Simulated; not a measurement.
# Optical response of ZnH2S2 (model structure), part 2 of 3

Wanted: where ZnH2S2 (model structure) starts to absorb, how strongly, and its refractive index. The structure is a model built here, which may or may not match a known phase. It was built so: All Mg replaced by Zn and O replaced by S in the C2/m structure of MgH2O2.

DFT, PBE, plane-wave PAW, default files, scalar-relativistic, independent-particle optical response without local fields.

So far: Set-up; Relaxation.

## Step 3: Ground state and bands

First the ground state: is it a metal or has it a gap?

This step: DFT, PBE, plane-wave PAW, default files, scalar-relativistic, ground state.

input.yaml reads:

```yaml
crystal:
  lattice:
    - [3.3833588241, -1.9492828692, -0.0045388384]
    - [3.3833588241, 1.9492828692, -0.0045388384]
    - [-0.0079563961, 0.0, 6.2767152322]
  atoms:
    - { symbol: Zn, position: [0.0, 0.0, 0.0] }
    - { symbol: S, position: [0.6671533271, 0.6671533271, 0.1910309044] }
    - { symbol: S, position: [0.3328466729, 0.3328466729, 0.8089690956] }
    - { symbol: H, position: [0.6668062297, 0.6668062297, 0.4071887806] }
    - { symbol: H, position: [0.3331937703, 0.3331937703, 0.5928112194] }
kpoints:
  mp_grid: { grid: [7, 7, 4] }
  band_path:
    path:
      - [[0.0, 0.0, 0.0], [0.5, 0.5, -1.0], [0.21154723, 0.21154723, -1.4961836], [0.5, 0.5, -0.5], [0.66724914, 0.33275086, -0.5]]
      - [[0.33275086, -0.33275086, 0.5], [0.0, 0.0, 0.5], [0.78845277, 0.78845277, 0.4961836]]
      - [[0.5, 0.5, -1.0], [0.57103592, 0.42896408, -1.0]]
      - [[0.42896408, -0.42896408, 0.0], [0.0, 0.0, 0.0], [0.5, 0.0, -0.5]]
      - [[0.5, 0.0, 0.0], [0.0, 0.0, 0.0]]
    npoints: 7
scf:
  occupations: { method: fermi_dirac, width: 0.05 }
  n_extra_bands: 9
hamiltonian:
  xc: pbe
  pseudopotentials: { kind: paw }
output:
  forces: true
  stress: true
  populations: true
  write_bands: true
  write_density: true
  write_potential: true
  elf: true
  volumetric_format: npy
```

Launch:

```sh
dft run input.yaml --threads 2 --pin off --max-ram 5120MiB --backend cpu --events-out ev --progress --plain --runs-dir out
```

Numbers of over 12 decimals in the logs are rounded to 6 here.

The log of the run:

```text
[...]
Crystal: 5 atoms, lattice volume = 82.791 Å³
Basis set: ecut = 420 eV, 1641 PW (Γ), exchange–correlation on 54×54×90 points (8 copies of the dense FFT grid, shifted against one another)
Bands: 22, of which v1, the nominal top of the filled ones, is band 13 counted from 1 (12 counted from 0)
Symmetry: 4 space group operations
[...]
k-points: 60 of 196
[...]
SCF iter   1: F=—  HF=-5156.176868 eV  |F-HF|=—  |Δ(HF+E_count)|=         —  Δρ=1.90e-3  dr2=2.06e-3  ethr=1.77e-3  ⟨swp⟩=5.6  Hψ=6561  notcnv=0  defer=23
[...]
SCF iter   7: F=-5156.176886 eV  HF=-5156.176886 eV  |F-HF|=2.90e-8  |Δ(HF+E_count)|=   3.74e-7  Δρ=5.87e-6  dr2=2.14e-8  ethr=3.85e-10  ⟨swp⟩=13.2  Hψ=9257  notcnv=0
SCF 1 converged in 7 iterations: F = -5156.176886 eV  dr2 = 2.14e-8
[...]
NSCF: frozen V_eff on 75 k-points
SCF converged after 7 iterations
Free energy (F): -5156.176886 eV
[...]
Internal energy: -5156.176886 eV  (E = F + TS)
E sigma→0 (E₀):  -5156.176886 eV
Fermi energy:    4.283432 eV
[...]
--- Forces (eV/Å), atoms counted from 1 ---
  atom   1  Zn     0.00000000     0.00000000     0.00000000
  atom   2  S     -0.00303733    -0.00000000     0.00229295
  atom   3  S      0.00303733     0.00000000    -0.00229295
  atom   4  H      0.00012847     0.00000000    -0.00056757
  atom   5  H     -0.00012847    -0.00000000     0.00056757
  max |Σ_I F_I| component: 2.71e-20 eV/Å
--- Stress (GPa, compression-positive) ---
       -0.007975       0.000000      -0.004241
        0.000000      -0.008469       0.000000
       -0.004241       0.000000       0.014606
  P = ⅓ Tr σ = -0.0006 GPa (-0.006 kbar)
--- Band table (eV; the first three rows and the last of 60) ---
  k-point 0: bands = [... 9 lower, 2.5386, 2.5453, 2.6717, 2.6766, 5.3252, 6.5065, 8.5048, 9.7350, ... 5 higher]
  k-point 1: bands = [... 9 lower, 2.5151, 2.5201, 2.7009, 2.7073, 5.8953, 6.6656, 8.3457, 9.6217, ... 5 higher]
  k-point 2: bands = [... 9 lower, 2.4974, 2.5015, 2.7243, 2.7315, 6.6866, 6.8556, 8.2541, 8.5544, ... 5 higher]
  k-point 59: bands = [... 9 lower, -0.4449, 0.8492, 1.3585, 2.5549, 6.7176, 7.4911, 8.0176, 9.8612, ... 5 higher]
--- Löwdin populations: 5 sites ---
  site symbol       q [e]
     0     Zn     10.7183
     1      S      6.6149
     2      S      6.6149
     3      H      0.8673
     4      H      0.8673
  spilling = 0.012201 (of n_electrons = 26.000000)
```

The job ended after 2.7 s (2 threads of Intel Xeon Platinum 8559C (Emerald Rapids), shared host; peak memory 0.45 GiB; 5.2 s of CPU time).

The column dr2 measures how far the density is from self-consistency, as an energy; F and HF (Harris–Foulkes) agree once it is small.

Numbers from this step:

| Item | Value |
| --- | --- |
| free energy | -5156.1769 eV |
| Fermi energy | 4.283 eV |
| gap by band count | 2.232 eV |
| electrons | 26 |
| symmetry operations | 4 |
| pressure | -6.13e-4 GPa |
| gap on the k-mesh | 2.232 eV |
| volume | 82.79 Å³ |
| gap on the path | 2.231 eV |
| least direct gap on the path | 2.649 eV |

There is a gap, 2.23 eV on the path, so no carriers' term is needed. The cell is left with a pressure of 0.0 GPa after its relaxation.

Electronic bands along the path, in eV, zero at the Fermi level; v1 is the highest filled band, c1 the lowest empty one:

```csv
point,v4,v3,v2,v1,c1,c2,c3,c4
Γ,-1.75,-1.74,-1.61,-1.61,1.04,2.22,4.22,5.45
0.43 of the way,-3.47,-2.56,-2.33,-1.32,2.40,3.61,4.13,4.37
Y,-4.22,-3.77,-3.37,-1.19,1.81,3.47,4.59,5.60
0.43 of the way,-4.27,-3.39,-3.18,-1.25,1.88,3.42,4.75,5.37
F,-3.44,-2.55,-2.29,-1.31,2.49,3.61,3.95,4.32
0.43 of the way,-4.31,-3.22,-3.09,-1.20,2.13,3.26,4.81,5.47
L,-4.00,-3.52,-3.30,-1.35,1.95,3.12,3.68,4.96
0.43 of the way,-4.73,-3.43,-2.92,-1.73,2.44,3.21,3.73,5.58
I,-5.79,-3.24,-2.51,-2.49,3.31,3.33,3.44,6.08
jump to I1,-5.79,-3.24,-2.51,-2.49,3.31,3.33,3.44,6.08
0.57 of the way,-3.65,-3.19,-1.81,-1.72,2.59,3.54,4.25,4.30
Z,-1.79,-1.78,-1.56,-1.55,2.40,2.57,3.97,4.27
0.43 of the way,-4.11,-3.04,-3.01,-1.32,2.15,3.30,3.91,4.91
F1,-3.44,-2.55,-2.29,-1.31,2.49,3.61,3.95,4.32
jump to Y,-4.22,-3.77,-3.37,-1.19,1.81,3.47,4.59,5.60
0.43 of the way,-4.34,-3.74,-3.34,-1.30,1.92,3.57,4.55,5.58
X1,-4.75,-3.61,-3.25,-1.72,2.30,3.89,4.46,5.52
jump to X,-4.75,-3.61,-3.25,-1.72,2.30,3.89,4.46,5.52
0.57 of the way,-4.52,-3.67,-2.14,-1.85,2.86,3.40,4.13,5.50
Γ,-1.75,-1.74,-1.61,-1.61,1.04,2.22,4.22,5.45
0.43 of the way,-3.56,-2.62,-2.32,-1.24,2.61,2.93,3.84,5.02
N,-3.98,-3.53,-3.31,-1.36,1.94,3.14,3.66,4.96
jump to M,-4.22,-3.78,-3.38,-1.20,1.80,3.48,4.57,5.61
0.43 of the way,-4.18,-2.93,-2.90,-1.20,2.40,3.02,4.47,5.52
Γ,-1.75,-1.74,-1.61,-1.61,1.04,2.22,4.22,5.45
```

ELF in the ac plane of the cell as run, not the conventional one, at fractional y = 0.333, with atoms of S and H within 0.2 Å of it. It is the smooth field of the valence electrons, not physical close to the nuclei.

Ten even steps from '_' (0.01) to '@' (0.99), each cell a mean:
```
..--++********++--..........
--**%%%%####%%%%**--........
**%%%%##====##@@%%++::....::
##%%%%++....++%%%%##--....--
##%%%%++....==%%%%**--....--
++####**++++**####++::____::
==++##%%%%%%%%##++--..____..
::==##@@@@@@@@##==::________
..==##@@@@@@@@##==..________
__::##@@@@@@@@##--__________
____==%%@@@@%%==..__________
______::====::________....__
____________________..::::..
..________________..::----::
::..____________..::--====--
==::__________..::==++****++
++--..________..--++########
**==..________..--**##%%%%##
++--..________..--++**####**
--..____________..--==++++==
....____________....::::::::
......::----::..............
```
Atoms in or near the plane, at fractional coordinates: S at (0.33, 0.81), H at (0.33, 0.59).

Valence density in the ac plane of the cell as run, not the conventional one, at fractional y = 0.333, with atoms of S and H within 0.2 Å of it. It is the smooth field of the valence electrons, not physical close to the nuclei.

Ten even steps from '0' (0.0 e/Å³) to '9' (1.4 e/Å³), each cell a mean:
```
11223322111111
12456653211000
13676686310000
14773377410000
13673366310000
12577775210000
01369963100000
00259952100000
00149941000000
00024420000000
00001100000000
00000000000000
00000000000000
00000000000000
00000000000000
00000000001111
10000000011221
10000000012222
10000000012222
10000000011221
10000000011111
10011110011111
```
Atoms in or near the plane, at fractional coordinates: S at (0.33, 0.81), H at (0.33, 0.59).

## Step 4: Spectrum

With the density converged, the vertical transitions are summed over the zone.

This step: DFT, PBE, plane-wave PAW, default files, scalar-relativistic, independent-particle optical response without local fields.

input.yaml, the sections that differ from step 3:

```yaml
kpoints:
  mp_grid: { grid: [7, 7, 4] }
scf:
  occupations: { method: fixed }
output:
  optics:
    e_range: [0, 20]
    de: 0.05
    sigma: 0.2
    nscf_kmesh: { grid: [8, 8, 4] }
    bands: auto
# crystal, hamiltonian: as in step 3
```

The log of the run:

```text
[...]
Crystal: 5 atoms, lattice volume = 82.791 Å³
Basis set: ecut = 420 eV, 1641 PW (Γ)
Bands: 18, of which v1, the nominal top of the filled ones, is band 13 counted from 1 (12 counted from 0)
Symmetry: 4 space group operations
[...]
k-points: 60 of 196
[...]
SCF iter   1: F=—  HF=-5156.176642 eV  |F-HF|=—  |Δ(HF+E_count)|=         —  Δρ=1.91e-3  dr2=2.07e-3  ethr=1.77e-3  ⟨swp⟩=5.0  Hψ=4875  notcnv=0  defer=177
[...]
SCF iter  10: F=-5156.176946 eV  HF=-5156.176946 eV  |F-HF|=2.36e-11  |Δ(HF+E_count)|=  4.17e-10  Δρ=1.05e-7  dr2=9.69e-12  ethr=1.00e-12  ⟨swp⟩=6.7  Hψ=5246  notcnv=0
SCF 1 converged in 10 iterations: F = -5156.176946 eV  dr2 = 9.69e-12
[...]
output.optics: what the bands over the 71 summed would add to eps1, eps2 and the energy-loss function is held between a lower and an upper bound (6 Lanczos steps). eps1, eps2 and their loss function (loss_summed_bands) are given on every row as the summed bands alone make them. Along an axis, on a row where the two bounds hold the loss function to about 1 % of the greater of itself and 0.5 % of |1/eps|, its cell (loss_completed) is given, with the completed eps1 and eps2 that it is formed of (a cell that is left empty reads nan in the table and null in the record). The two bounds hold it so along every axis on all 401 rows up to 20.000 eV. [rest of the remark cut]
SCF converged after 10 iterations
Free energy (F): -5156.176946 eV
[...]
Internal energy: -5156.176946 eV  (E = F + TS)
E sigma→0 (E₀):  -5156.176946 eV
Fermi energy:    3.093083 eV
[...]
--- Band table (eV; the first three rows and the last of 60) ---
  k-point 0: bands = [... 9 lower, 2.5386, 2.5453, 2.6717, 2.6766, 5.3253, 6.5066, 8.5048, 9.7350, ... 1 higher]
  k-point 1: bands = [... 9 lower, 2.5151, 2.5201, 2.7009, 2.7073, 5.8954, 6.6656, 8.3457, 9.6217, ... 1 higher]
  k-point 2: bands = [... 9 lower, 2.4974, 2.5015, 2.7243, 2.7315, 6.6866, 6.8556, 8.2541, 8.5544, ... 1 higher]
  k-point 59: bands = [... 9 lower, -0.4449, 0.8492, 1.3585, 2.5549, 6.7176, 7.4912, 8.0176, 9.8612, ... 1 higher]
```

The job ended after 36 s (2 threads; peak memory 1.2 GiB; 70 s of CPU time).

Read-outs, printed or worked out from the files:

| Property | Result |
| --- | --- |
| electronic dielectric constant ε∞, mean over x, y and z (by symmetry where fewer were run) | 5.050 |
| absorption onset, first axis (α over 10⁴ cm⁻¹, or the direct gap if that lies higher) | 2.649 eV |
| main peak of Im epsilon, first axis | 5.145 eV |
| photocurrent from vertical transitions in a film 500 nm thick on a perfect mirror (two passes), AM1.5G, no front reflection, all carriers collected | 4.324 mA/cm² |
| least direct gap on the mesh | 2.649 eV |
| bands summed | 71 |
| spectra valid up to | 39.00 eV |
| program's estimate of the k-sum error in Im epsilon | 0.12 % |
| electrons in the f-sum | 16.49 |

The Im ε has structure finer than the step of the table below, so its rows give means over 1 eV, whole bins alone (the curve runs from 0 to 20 eV). Peaks (eV: height): E ∥ x or y 5.2: 11.3, 7.0: 6.47; E ∥ z 6.1: 9.23, 7.7: 9.47.

Table of Im ε by photon energy; means over each step:

```csv
photon energy (eV),E ∥ x or y,E ∥ z
1,0,0
2,0.00421,0
3,1.04,0.0401
4,3.53,0.510
5,8.15,4.83
6,5.05,8.22
7,5.86,6.39
8,3.84,7.77
9,3.65,4.30
10,2.81,4.27
11,2.01,3.40
12,1.69,1.87
13,1.95,0.912
14,0.995,0.634
15,0.765,0.457
16,0.631,0.415
17,0.558,0.304
18,0.445,0.261
19,0.333,0.203
```

Re ε against photon energy:

```csv
photon energy (eV),E ∥ x or y,E ∥ z
0.0,5.15,4.84
0.5,5.19,4.86
1.0,5.30,4.93
1.5,5.50,5.04
2.0,5.85,5.22
2.5,6.61,5.49
3.0,7.40,5.91
3.5,7.57,6.53
4.0,8.64,7.43
4.5,7.95,8.91
5.0,7.41,11.4
5.5,0.351,7.13
6.0,2.67,4.95
6.5,2.49,1.30
7.0,0.735,5.06
7.5,-0.296,2.88
8.0,-0.0777,-1.17
8.5,0.279,-1.71
9.0,0.0774,-0.958
9.5,-0.538,-0.175
10.0,-0.710,-1.12
10.5,-0.670,-1.31
11.0,-0.425,-2.04
11.5,-0.352,-2.03
12.0,-0.208,-2.25
12.5,0.161,-1.75
13.0,-0.676,-1.29
13.5,-0.858,-1.04
14.0,-0.633,-0.847
14.5,-0.333,-0.643
15.0,-0.307,-0.477
15.5,-0.156,-0.312
16.0,-0.0370,-0.235
16.5,0.0102,-0.196
17.0,-0.0534,-0.0975
17.5,0.0768,-0.0119
18.0,0.0753,0.0843
18.5,0.120,0.0931
19.0,0.190,0.125
19.5,0.261,0.195
20.0,0.253,0.275
```

The loss function −Im 1/ε at q → 0 has structure finer than the step of the table below, so its rows give means over 0.5 eV, whole bins alone (the curve runs from 0 to 20 eV). Peaks (eV: height): E ∥ x or y 18.65: 2.43; E ∥ z 17.80: 3.98, 18.85: 3.77.

The loss function −Im 1/ε at q → 0 by energy loss; means over each step:

| energy loss (eV) | E ∥ x or y | E ∥ z |
| --- | --- | --- |
| 2.0 | 0 | 0 |
| 2.5 | 0.00263 | 1.3e-5 |
| 3.0 | 0.0197 | 6.9e-4 |
| 3.5 | 0.0298 | 0.00361 |
| 4.0 | 0.0404 | 0.00801 |
| 4.5 | 0.0594 | 0.0148 |
| 5.0 | 0.0706 | 0.0330 |
| 5.5 | 0.158 | 0.0682 |
| 6.0 | 0.165 | 0.0883 |
| 6.5 | 0.143 | 0.151 |
| 7.0 | 0.157 | 0.103 |
| 7.5 | 0.217 | 0.101 |
| 8.0 | 0.268 | 0.122 |
| 8.5 | 0.278 | 0.178 |
| 9.0 | 0.262 | 0.227 |
| 9.5 | 0.301 | 0.233 |
| 10.0 | 0.329 | 0.218 |
| 10.5 | 0.408 | 0.231 |
| 11.0 | 0.473 | 0.214 |
| 11.5 | 0.528 | 0.232 |
| 12.0 | 0.595 | 0.222 |
| 12.5 | 0.544 | 0.264 |
| 13.0 | 0.426 | 0.365 |
| 13.5 | 0.528 | 0.458 |
| 14.0 | 0.755 | 0.569 |
| 14.5 | 0.997 | 0.760 |
| 15.0 | 1.15 | 1.05 |
| 15.5 | 1.43 | 1.50 |
| 16.0 | 1.62 | 1.78 |
| 16.5 | 1.52 | 2.19 |
| 17.0 | 1.85 | 3.00 |
| 17.5 | 2.00 | 3.73 |
| 18.0 | 2.18 | 3.61 |
| 18.5 | 2.37 | 3.31 |
| 19.0 | 2.27 | 3.57 |
| 19.5 | 1.94 | 2.49 |

The reflectivity at normal incidence has structure finer than the step of the table below, so its rows give means over 1 eV, whole bins alone (the curve runs from 0 to 20 eV). Peaks (eV: height): E ∥ x or y 5.2: 40.2, 7.2: 33.8, 10.2: 30.9, 13.9: 37.1, 16.9: 22.2; E ∥ z 6.2: 35.7, 8.2: 42.8, 12.6: 58.3.

The reflectivity at normal incidence by photon energy; means over each step:

| photon energy (eV) | E ∥ x or y (%) | E ∥ z (%) |
| --- | --- | --- |
| 1 | 15.6 | 14.4 |
| 2 | 17.4 | 15.3 |
| 3 | 21.5 | 17.5 |
| 4 | 26.0 | 21.7 |
| 5 | 34.4 | 30.6 |
| 6 | 25.1 | 33.5 |
| 7 | 31.3 | 27.9 |
| 8 | 27.1 | 40.9 |
| 9 | 27.1 | 33.9 |
| 10 | 29.7 | 34.8 |
| 11 | 26.4 | 42.2 |
| 12 | 21.4 | 53.3 |
| 13 | 28.1 | 55.1 |
| 14 | 34.1 | 52.0 |
| 15 | 27.3 | 46.3 |
| 16 | 20.5 | 36.7 |
| 17 | 19.7 | 32.8 |
| 18 | 16.6 | 21.7 |
| 19 | 12.8 | 18.1 |

The refractive index n and extinction k by photon energy:

| photon energy (eV) | n, E ∥ x or y | k, E ∥ x or y | n, E ∥ z | k, E ∥ z |
| --- | --- | --- | --- | --- |
| 0 | 2.27 | 0 | 2.20 | 0 |
| 1 | 2.30 | 0 | 2.22 | 0 |
| 2 | 2.42 | 0 | 2.29 | 0 |
| 3 | 2.73 | 0.209 | 2.43 | 0.00389 |
| 4 | 3.00 | 0.576 | 2.73 | 0.0807 |
| 5 | 3.12 | 1.54 | 3.44 | 0.691 |
| 6 | 2.00 | 1.15 | 2.76 | 1.63 |
| 7 | 1.90 | 1.69 | 2.55 | 1.20 |
| 8 | 1.35 | 1.38 | 1.87 | 2.16 |
| 9 | 1.41 | 1.38 | 1.31 | 1.64 |
| 10 | 1.07 | 1.36 | 1.29 | 1.67 |
| 11 | 0.910 | 1.12 | 1.02 | 1.75 |
| 12 | 0.852 | 0.966 | 0.568 | 1.60 |
| 13 | 0.900 | 1.22 | 0.383 | 1.20 |
| 14 | 0.491 | 0.935 | 0.323 | 0.975 |
| 15 | 0.507 | 0.751 | 0.301 | 0.754 |
| 16 | 0.533 | 0.567 | 0.357 | 0.602 |
| 17 | 0.489 | 0.541 | 0.332 | 0.456 |
| 18 | 0.511 | 0.431 | 0.415 | 0.297 |
| 19 | 0.535 | 0.310 | 0.422 | 0.231 |
| 20 | 0.566 | 0.259 | 0.538 | 0.122 |

From ε follow the optical constants at some laser and lamp lines:

```
wavelength (nm)  n xy   k xy  R (%) xy     1/α xy   n z    k z  R (%) z      1/α z
           1064  2.31  0.000      15.7  over 1 mm  2.23  0.000     14.5  over 1 mm
            800  2.35  0.000      16.3  over 1 mm  2.25  0.000     14.8  over 1 mm
            633  2.41  0.000      17.1  over 1 mm  2.28  0.000     15.2  over 1 mm
            532  2.50  0.001      18.4      47 µm  2.32  0.000     15.8  over 1 mm
            365  2.75  0.317      22.3      92 nm  2.53  0.023     18.8     1.3 µm
            308  3.00  0.599      26.6      41 nm  2.74  0.084     21.6     290 nm
            248  3.12  1.534      35.5      13 nm  3.44  0.690     31.9      29 nm
```

Rows near the edge hang on the gap, which this functional as a rule makes too small, and phonon-assisted absorption is left out.

A film 1 µm thick would pass 68 % of daylight and look yellow-green in transmission (x = 0.369, y = 0.418). A larger true gap would move the edge to shorter wavelengths and change the colour.

The f-sum over the summed bands holds 16.5 of the cell's 26 electrons outside the frozen cores, 4 of which lie in bands more than 12 eV below the Fermi level, whose transitions come at higher energies. Up to 20 eV the strength has a mean oscillator energy of 7.4 eV, well above the main peak, so higher transitions carry much of it.

[end of part 2 of 3]

[Logs are printed without paths, hosts, clocks, repeated set-up lines and the standing remarks that a program may print on its own settings, such as how far it seeks lower states.]

[Hosts, paths, dates, database ids (printed as entryN), source tags and the programs' standing remarks are cut or masked in the printed files.]
